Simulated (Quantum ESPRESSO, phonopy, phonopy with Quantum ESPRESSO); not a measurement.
Entries from a set of simulations; values are calculated unless marked as measured.

### SiC (F-43m): phonons against volume

It takes space group F-43m (No. 216, cubic). Conventional cell: a = 4.328 Å, b = 4.328 Å, c = 4.328 Å, α = 90.00°, β = 90.00°, γ = 90.00°. Nearest to Si lie 4 C at 1.87 Å. Nearest to C lie 4 Si at 1.87 Å. Farther neighbours are not listed.

```xyz
2
Lattice="0.0000 2.1642 2.1642 2.1642 0.0000 2.1642 2.1642 2.1642 0.0000" Properties=species:S:1:pos:R:3 pbc="T T T"
Si    0.0000    0.0000    0.0000
C     1.0821    1.0821    1.0821
```

```yaml
method: DFT LDA, scalar-relativistic, plane waves, GBRV ultrasoft pseudopotentials
program: Quantum ESPRESSO 7.5, phonopy with Quantum ESPRESSO 4.10.0 / 7.5 and phonopy 4.10.0
settings_of_one_run: cutoff 34 Ry, 9×9×9 k-mesh, fixed occupations, 3×3×3 supercell, supercell k mesh 3×3×3, displacement 0.02 Å
notes: The printed pressures lie 0.12 GPa below −dE/dV of the same runs on average, in a series that spans 18 GPa: energy and stress disagree, as they do when the basis is incomplete, so the pressures are not converged. The supercell is 7.6 Å across at its narrowest and was not tested against a larger one: only its own wavevectors are exact, and acoustic branches between them, with the entropy at low temperature, can be off.
volume_expansion_coefficient_at_300_k: 6.81 1e-6/K
isothermal_bulk_modulus_at_300_k: 223.0 GPa
c_p_at_300_k: 13.56 J/mol-atom/K
grueneisen_parameter_at_300_k: 0.691
mean_mode_grueneisen_parameter_at_300_k: 0.672
```

Near room temperature SiC expands by 6.81 × 10⁻⁶/K in volume by LDA, with C_P = 13.6 J/(mol K) per mole of atoms and B_T = 223 GPa. C_P at room temperature is 54 % of the classical 3R an atom, so the stiffest modes are still partly frozen out.

Measured cost of this study's runs, whether or not they are used above (LDA, SiC, cutoff 34 Ry), on shared hosts:

| program | run | atoms | k-mesh | supercell | hardware | runs | wall time |
| --- | --- | --- | --- | --- | --- | --- | --- |
| Quantum ESPRESSO's pw.x | SCF | 2 | 8×8×8 | – | 8 MPI ranks of Arm Neoverse V1 | 1 | 1.2 s |
| Quantum ESPRESSO's pw.x | cell relaxation | 2 | 10×10×10 | – | 8 MPI ranks of Arm Neoverse V1 | 1 | 3.6 s |
| Quantum ESPRESSO's pw.x | SCF | 2 | 12×12×12 | – | 8 MPI ranks of Arm Neoverse V1 | 6 | 1.7 to 1.8 s each |
| Quantum ESPRESSO's ph.x | phonons by linear response | 2 | 12×12×12 | – | 8 MPI ranks of Arm Neoverse V1 | 6 | 12 s each |
| Quantum ESPRESSO's pw.x | SCF | 54 in the unit cell | 3×3×3 | 3×3×3 | 4 MPI ranks of Arm Neoverse V1 | 7 | 5.5 to 7.3 min each |

Each time is that of one step. Some steps read the files of earlier runs, which need not all be listed here.

[Logs are printed without paths, hosts, clocks, repeated set-up lines and the standing remarks that a program may print on its own settings, such as how far it seeks lower states.]

[Hosts, paths, dates, database ids (printed as entryN), source tags and the programs' standing remarks are cut or masked in the printed files.]

[A step with changed settings may run another functional than the one named; its input shows which.]
